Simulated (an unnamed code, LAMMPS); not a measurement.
# Molecular dynamics of glassy 55SiO2-18B2O3-14Na2O-14CaO (mol %) (71 atoms)

Aim: follow glassy 55SiO2-18B2O3-14Na2O-14CaO (mol %) (71 atoms) for a short time with forces from DFT, then look at structure and electrons in the last frame.

Method: Kohn-Sham DFT, r2SCAN, PAW (set soft_2), plane waves, in the unnamed code.

**1. The starting structure**

The cell holds 71 atoms: 12 Si, 8 B, 6 Na, 3 Ca and 42 O. Its edges and angles: a = 9.524 Å, b = 9.524 Å, c = 9.524 Å, α = 90.0°, β = 90.0°, γ = 90.0°. 71 atoms (12 Si, 8 B, 6 Na, 3 Ca, 42 O) placed at random at 2.34 g/cm³, melted at 3000 K for 20 ps at fixed volume with the Buckingham and Coulomb pair potential of Guillot and Sator (Geochim. Cosmochim. Acta 71, 1249 (2007)) with the boron terms of Wang et al. (J. Non-Cryst. Solids 498, 294 (2018)). Quenched from 3000 K to 300 K at 10 K/ps and fixed volume, held 10 ps at zero pressure.

What the set-up can't give: The quench rate of 10 K/ps is many orders above laboratory rates, so the cell is likely richer in defects and strain than a real sample. The starting topology of bonds comes from the classical model. Only the Γ point is sampled, in a cell whose shortest periodic width is 10 Å.

**2. How the cell was made**

A classical potential supplies the starting structure, since it reaches far longer times than DFT.

This step: classical MD, Buckingham and Coulomb pair potential of Guillot and Sator (Geochim. Cosmochim. Acta 71, 1249 (2007)) with the boron terms of Wang et al. (J. Non-Cryst. Solids 498, 294 (2018)) (LAMMPS 22 Jul 2025 - Update 4).

The input, in.lmp:

```
# melt-quench of Si12B8Na6Ca3O42
units metal
atom_style charge
boundary p p p
region box block 0 9.8612 0 9.8612 0 9.8612
create_box 5 box
mass 1 28.0850   # Si
mass 2 10.8100   # B
mass 3 22.9898   # Na
mass 4 40.0780   # Ca
mass 5 15.9990   # O
create_atoms 1 random 12 781536 NULL overlap 1.5 maxtry 2000
create_atoms 2 random 8 781543 NULL overlap 1.5 maxtry 2000
create_atoms 3 random 6 781550 NULL overlap 1.5 maxtry 2000
create_atoms 4 random 3 781557 NULL overlap 1.5 maxtry 2000
create_atoms 5 random 42 781564 NULL overlap 1.5 maxtry 2000
pair_style buck/coul/long 9.0
pair_coeff * * 0.0 1.0 0.0
pair_coeff 1 5 50306.10 0.161 46.2978   # Si-O
pair_coeff 2 5 206941.81 0.124 35.0018   # B-O
pair_coeff 3 5 120303.80 0.17 0   # Na-O
pair_coeff 4 5 155667.70 0.178 42.2597   # Ca-O
pair_coeff 5 5 9022.79 0.265 85.0921   # O-O
pair_coeff 2 2 484.40 0.35 0.0   # B-B
pair_coeff 1 2 337.70 0.29 0.0   # Si-B
set type 1 charge 1.89
set type 2 charge 1.4175
set type 3 charge 0.4725
set type 4 charge 0.945
set type 5 charge -0.945
kspace_style pppm 1.0e-4
neigh_modify delay 0 every 1 check yes
thermo_style custom step time temp pe press density
thermo_modify norm yes
# [... 17 lines left out ...]
fix md all nvt temp 3000 300 0.1
run 270000 post no
unfix md
thermo 3333
fix md all npt temp 300 300 0.1 iso 0 0 1
run 10000 post no
unfix md
write_dump all custom glass.dump id type xs ys zs modify sort id
```

On the command line:

```bash
lmp -in in.lmp -log none -nocite
```

The program printed:

```text
LAMMPS (22 Jul 2025 - Update 4)
Created orthogonal box = (0 0 0) to (9.8612 9.8612 9.8612)
Created 12 atoms
Created 8 atoms
Created 6 atoms
Created 3 atoms
Created 42 atoms
PPPM initialization ...
  G vector (1/distance) = 0.32414979
  grid = 8 8 8
  estimated relative force accuracy = 7.2789971e-05
   Step          Time           Temp          PotEng         Press         Density
         0   0              0              0.43017537     1195227        2.3440128
       100   0.1            0             -9.9951165      148.5456       2.3440128
       124   0.124          0             -10.038503     -10268.239      2.3440128
[... 19 lines left out ...]
[... 2 lines left out ...]
   Step          Time           Temp          PotEng         Press         Density
[... 12 lines left out ...]
   Step          Time           Temp          PotEng         Press         Density
[... 1 line left out ...]
    293304   293.304        339.95325     -10.205777      1549.2612      2.5460012
    296637   296.637        263.09412     -10.2065        7155.6231      2.5108737
    299970   299.97         294.31356     -10.212265      1795.6777      2.53485
    301000   301            290.91559     -10.207585      6233.7604      2.6022378
```

**3. Single point at the start**

A single point comes first, to see the forces before anything moves.

The input, input.yaml:

```yaml
crystal:
  lattice:
    - [9.52359, 0.0, 0.0]
    - [0.0, 9.52359, 0.0]
    - [0.0, 0.0, 9.52359]
  atoms:
    - { symbol: Si, position: [0.26394, 0.05285, 0.01438] }
    - { symbol: Si, position: [0.23547, 0.13743, 0.57316] }
    - { symbol: Si, position: [0.81767, 0.56054, 0.58842] }
    - { symbol: Si, position: [0.42321, 0.23754, 0.82671] }
    - { symbol: Si, position: [0.13696, 0.4481, 0.59341] }
    - { symbol: Si, position: [0.96644, 0.7628, 0.91247] }
    - { symbol: Si, position: [0.45131, 0.57703, 0.79462] }
    - { symbol: Si, position: [0.79384, 0.54922, 0.27158] }
    - { symbol: Si, position: [0.8949, 0.12061, 0.468] }
    - { symbol: Si, position: [0.23584, 0.49166, 0.14743] }
    - { symbol: Si, position: [0.48925, 0.63753, 0.22199] }
    - { symbol: Si, position: [0.06024, 0.75325, 0.23486] }
    - { symbol: B, position: [0.15636, 0.53816, 0.86123] }
    - { symbol: B, position: [0.08039, 0.01034, 0.8099] }
    - { symbol: B, position: [0.78524, 0.87548, 0.62102] }
    - { symbol: B, position: [0.71417, 0.10149, 0.24287] }
    - { symbol: B, position: [0.39108, 0.60297, 0.51328] }
    - { symbol: B, position: [0.5155, 0.92612, 0.13502] }
    - { symbol: B, position: [0.15186, 0.03107, 0.31545] }
    - { symbol: B, position: [0.66364, 0.74644, 0.95922] }
    - { symbol: Na, position: [0.3995, 0.19969, 0.27981] }
    - { symbol: Na, position: [0.07498, 0.77271, 0.59662] }
    - { symbol: Na, position: [0.624, 0.40679, 0.99788] }
    - { symbol: Na, position: [0.65672, 0.25418, 0.61456] }
    - { symbol: Na, position: [0.47961, 0.87767, 0.46584] }
    - { symbol: Na, position: [0.42538, 0.89477, 0.78629] }
    - { symbol: Ca, position: [0.01628, 0.24124, 0.12202] }
    - { symbol: Ca, position: [0.76936, 0.03826, 0.91207] }
    - { symbol: Ca, position: [0.92189, 0.35844, 0.83364] }
    - { symbol: O, position: [0.91768, 0.67205, 0.29734] }
    - { symbol: O, position: [0.44586, 0.40544, 0.78223] }
    - { symbol: O, position: [0.21256, 0.34966, 0.23598] }
    - { symbol: O, position: [0.41532, 0.98806, 0.04757] }
    - { symbol: O, position: [0.02367, 0.78535, 0.0724] }
    - { symbol: O, position: [0.65663, 0.61194, 0.19007] }
    - { symbol: O, position: [0.62947, 0.86652, 0.04054] }
    - { symbol: O, position: [0.29355, 0.60587, 0.84637] }
    - { symbol: O, position: [0.18184, 0.05624, 0.16966] }
    - { symbol: O, position: [0.80306, 0.72984, 0.60632] }
    - { symbol: O, position: [0.75422, 0.15663, 0.37647] }
    - { symbol: O, position: [0.25874, 0.05983, 0.42574] }
    - { symbol: O, position: [0.91183, 0.2315, 0.59532] }
    - { symbol: O, position: [0.02492, 0.13366, 0.88199] }
    - { symbol: O, position: [0.74, 0.52201, 0.43675] }
    - { symbol: O, position: [0.98287, 0.51663, 0.56372] }
    - { symbol: O, position: [0.58922, 0.02843, 0.2265] }
    - { symbol: O, position: [0.86089, 0.96374, 0.53466] }
    - { symbol: O, position: [0.74885, 0.48713, 0.72733] }
    - { symbol: O, position: [0.58035, 0.19088, 0.8763] }
    - { symbol: O, position: [0.14775, 0.42184, 0.76335] }
    - { symbol: O, position: [0.68043, 0.92609, 0.70836] }
    - { symbol: O, position: [0.86064, 0.43398, 0.16777] }
    - { symbol: O, position: [0.80492, 0.71048, 0.94337] }
    - { symbol: O, position: [0.9689, 0.89485, 0.80262] }
    - { symbol: O, position: [0.19485, 0.96139, 0.89643] }
    - { symbol: O, position: [0.12583, 0.04496, 0.66598] }
    - { symbol: O, position: [0.44502, 0.58762, 0.38252] }
    - { symbol: O, position: [0.46981, 0.6409, 0.63029] }
    - { symbol: O, position: [0.145, 0.48502, 0.00364] }
    - { symbol: O, position: [0.56116, 0.66892, 0.89127] }
    - { symbol: O, position: [0.4616, 0.80636, 0.20988] }
    - { symbol: O, position: [0.10775, 0.88278, 0.33647] }
    - { symbol: O, position: [0.81366, 0.11589, 0.14238] }
    - { symbol: O, position: [0.19803, 0.29877, 0.5305] }
    - { symbol: O, position: [0.04113, 0.6383, 0.83314] }
    - { symbol: O, position: [0.40291, 0.53105, 0.12218] }
    - { symbol: O, position: [0.18204, 0.6314, 0.23627] }
    - { symbol: O, position: [0.30803, 0.20453, 0.94283] }
    - { symbol: O, position: [0.25091, 0.56906, 0.54539] }
    - { symbol: O, position: [0.02664, 0.11905, 0.36213] }
    - { symbol: O, position: [0.37106, 0.15317, 0.68203] }
kpoints:
  mp_grid: { grid: [1, 1, 1] }
hamiltonian:
  xc: r2scan
scf:
  occupations: { method: fixed }
output:
  forces: true
  stress: true
```

On the command line:

```bash
dft run input.yaml --threads 4 --pin off --max-ram 8192MiB --backend cpu --events-out ev --progress --plain --runs-dir out
```

The program printed:

```text
Engine: dft, aarch64-unknown-linux-gnu
Pseudopotentials: kind: paw
Pseudopotential: Si, paw, valence charge 4, recommended cutoff 500 eV (meta_gga), Si.paw
Pseudopotential: B, paw, valence charge 3, recommended cutoff 500 eV (meta_gga), B.paw
Pseudopotential: Na, paw, valence charge 9, recommended cutoff 500 eV (meta_gga), Na.paw
Pseudopotential: Ca, paw, valence charge 10, recommended cutoff 500 eV (meta_gga), Ca.paw
Pseudopotential: O, paw, valence charge 6, recommended cutoff 500 eV (meta_gga), O.paw
[... 6 lines on functional and potentials left out ...]
Crystal: 71 atoms, lattice volume = 863.778 Å³
Basis set: ecut = 500 eV, 21975 PW (Γ), exchange–correlation on 288×288×288 points (64 copies of the dense FFT grid, shifted against one another)
Bands: 275, of which v1, the nominal top of the filled ones, is band 204 counted from 1 (203 counted from 0)
Symmetry: 1 space group operations
Space group: P1 (ITA 1), of the structure as read, at distance tolerance 9.5e-5 Å
k-points: 1
[... 16 lines on functional and potentials left out ...]
Initial density: superposition of atomic densities (neutral atoms: chi_scale 0, normalization atom), corrected by the library's trained network
Initial wavefunctions: pseudopotential atomic-orbital guess
Functional: x = r2scan, c = r2scan; τ floored in thin density (d = 2e-4 eV/Å³)
SCF iter   1: F=—  HF=-47276.217976 eV  |F-HF|=—  |Δ(HF+E_count)|=         —  Δρ=9.23e-3  dr2=7.67e-1  dr2_τ=5.66e0  ethr=1.77e-3  ⟨swp⟩=6.0  Hψ=918  notcnv=0  defer=67
preconditioner: auto → Resta (q_TF=auto, 2.408 Å⁻¹)  ε∞=2.7  [insulator: Δε(μ)=3.612 eV  Ē_g=19.026 eV  n_scr=202 (ndim 8)  ℏωp=25.0 eV  f_vac=0.122  ε∞_Penn≈2.7]
SCF iter   2: F=—  HF=-47278.240222 eV  |F-HF|=—  |Δ(HF+E_count)|=    2.02e0  Δρ=5.29e-3  dr2=1.63e-1  dr2_τ=1.76e-2  ethr=1.88e-4  ⟨swp⟩=3.0  Hψ=468  notcnv=0  defer=69
SCF iter   3: F=—  HF=-47278.220465 eV  |F-HF|=—  |Δ(HF+E_count)|=   1.98e-2  Δρ=1.64e-3  dr2=2.12e-2  dr2_τ=3.10e-3  ethr=3.99e-5  ⟨swp⟩=2.0  Hψ=341  notcnv=0  defer=58
automatic band count: iteration 3 solves 264 bands in place of 275: the levels show a gap, and the empty bands left out lie too high to hold charge; the band table lists the bands solved (type scf.n_extra_bands for more)
SCF iter   4: F=—  HF=-47278.218503 eV  |F-HF|=—  |Δ(HF+E_count)|=   1.96e-3  Δρ=6.54e-4  dr2=2.87e-3  dr2_τ=5.60e-4  ethr=5.19e-6  ⟨swp⟩=3.0  Hψ=347  notcnv=0  defer=58
SCF iter   5: F=—  HF=-47278.218273 eV  |F-HF|=—  |Δ(HF+E_count)|=   2.30e-4  Δρ=1.74e-4  dr2=2.67e-4  dr2_τ=2.10e-5  ethr=7.03e-7  ⟨swp⟩=2.0  Hψ=404  notcnv=0  defer=58
SCF iter   6: F=—  HF=-47278.218431 eV  |F-HF|=—  |Δ(HF+E_count)|=   1.58e-4  Δρ=8.20e-5  dr2=5.11e-5  dr2_τ=6.58e-6  ethr=6.55e-8  ⟨swp⟩=2.0  Hψ=394  notcnv=0  defer=58
SCF iter   7: F=—  HF=-47278.219760 eV  |F-HF|=—  |Δ(HF+E_count)|=   1.33e-3  Δρ=2.70e-5  dr2=5.98e-6  dr2_τ=7.38e-7  ethr=1.25e-8  ⟨swp⟩=2.0  Hψ=353  notcnv=0  defer=58
SCF iter   8: F=—  HF=-47278.219763 eV  |F-HF|=—  |Δ(HF+E_count)|=   2.85e-6  Δρ=1.00e-5  dr2=9.28e-7  dr2_τ=9.33e-8  ethr=1.46e-9  ⟨swp⟩=2.0  Hψ=396  notcnv=0  defer=58
SCF iter   9: F=—  HF=-47278.219764 eV  |F-HF|=—  |Δ(HF+E_count)|=   5.04e-7  Δρ=4.19e-6  dr2=1.48e-7  dr2_τ=1.88e-8  ethr=2.27e-10  ⟨swp⟩=2.0  Hψ=396  notcnv=0  defer=58
SCF iter  10: F=-47278.219764 eV  HF=-47278.219764 eV  |F-HF|=8.34e-9  |Δ(HF+E_count)|=   8.60e-8  Δρ=1.93e-6  dr2=3.27e-8  dr2_τ=3.97e-9  ethr=2.45e-11  ⟨swp⟩=4.0  Hψ=792  notcnv=0
SCF 1 converged in 10 iterations: F = -47278.219764 eV  dr2 = 3.27e-8
  greatest PAW one-centre occupation: 1.000 electrons in one spin orbital (limit 2), on the Na atom at site 21 (counted from 0), in its partial waves of l = 0
SCF converged after 10 iterations
Free energy (F): -47278.219764 eV
Harris-Foulkes:  -47278.219764 eV  (|F-HF|=8.34e-9)
Internal energy: -47278.219764 eV  (E = F + TS)
E sigma→0 (E₀):  -47278.219764 eV
Fermi energy:    4.433828 eV
--- Per-component energies (eV) ---
  E_band       = -3127.760590
  E_kinetic    = 9992.883434
  E_local      = -30086.381549  (includes V_loc(G=0)·N_el)
  E_nonlocal   = 3237.244495
  E_hartree    = 10900.953689
  E_xc         = -4603.956609
  E_vxc        = -6331.470484  (∫ρ·V_xc dr)
  E_paw        = -17825.750564  (= ΣΔE_a)
  E_vpaw       = -2150.728964  (= ΣTr[D̂ρ^β])
  E_aug_tail   = 0.043564  (compensation charges beyond the density's cutoff)
  E_vtau       = 408.759387  (kinetic-family band-sum trace: ∫τ·v_τ [+ j·A + Jᵃ·Aᵃ] dr)
  E_ewald      = -18890.030373
  E_core_change = -3.225850  (= ΣΔE_core)
  E_smearing   = -0.000000  (= −TS)
  E_closure    = 0.000000  (closes the sum)
  Σ components = -47278.219764   (vs F -47278.219764, Δ=0.00e0)
--- Forces (eV/Å), atoms counted from 1 ---
  atom   1  Si     0.62302293     0.15742817     2.15485999
  atom   2  Si    -2.32349083     1.08451674     1.97145318
  atom   3  Si    -1.45741467     0.05790454     0.33638337
  atom   4  Si     1.99386929     0.19301927    -0.77038315
  atom   5  Si     0.43121305    -1.24725718    -0.51968001
  atom   6  Si    -0.80384100    -0.11883598     1.81368448
  atom   7  Si    -1.20681502    -0.07777479    -0.45081947
  atom   8  Si     3.04529569     0.31060073     0.32982781
  atom   9  Si     0.47574241     0.34921851     2.21392953
  atom  10  Si    -1.77861365    -0.37239584     1.81072811
  atom  11  Si     0.35912952     1.22364342     0.68815674
  atom  12  Si    -1.06475497    -1.87202221     0.39105681
  atom  13  B      1.35714552     0.84222672     0.92234875
  atom  14  B     -1.02362388     2.33100334     0.27423705
[...]
atom  70  O      0.93399515    -0.27539634    -1.28025066
  atom  71  O      1.20581080    -0.22924255    -0.55738831
  max |Σ_I F_I| component: 2.48e-4 eV/Å
--- Stress (GPa, compression-positive) ---
       -3.741494      -1.293225       1.046525
       -1.293227      -4.031418      -1.107044
        1.046517      -1.107046      -5.790169
  P = ⅓ Tr σ = -4.5210 GPa (-45.210 kbar)
```

The job ended after 24 s (4 threads of Arm Neoverse V1, shared host; peak memory 2.2 GiB).

The column dr2 measures how far the density is from self-consistency, as an energy; F and HF (Harris–Foulkes) agree once it is small.

Read from the output:

- free energy: -47278.2198 eV
- free energy per atom: -665.8904 eV/atom
- SCF cycles: 10
- pressure: -4.521 GPa
- r.m.s. force component: 0.9841 eV/Å
- longest force: 3.435 eV/Å
- Fermi energy: 4.434 eV

The r.m.s. force component of 0.98 eV/Å and the pressure of -4.5 GPa set the starting point.

Length of the force by element:

| element | coordination | atoms | mean length of the force (eV/Å) | spread | least | most |
| --- | --- | --- | --- | --- | --- | --- |
| B | all | 8 | 2.32 | 0.532 | 1.60 | 3.44 |
| Ca | all | 3 | 1.35 | 0.643 | 0.440 | 1.81 |
| Na | all | 6 | 0.625 | 0.128 | 0.494 | 0.800 |
| O | all | 42 | 1.39 | 0.555 | 0.505 | 2.67 |
| Si | all | 12 | 2.12 | 0.609 | 1.29 | 3.23 |

(Continued in part 2 of 3.)

[Logs are printed without paths, hosts, clocks, repeated set-up lines and the standing remarks that a program may print on its own settings, such as how far it seeks lower states.]

[Hosts, paths, dates, database ids (printed as entryN), source tags and the programs' standing remarks are cut or masked in the printed files.]
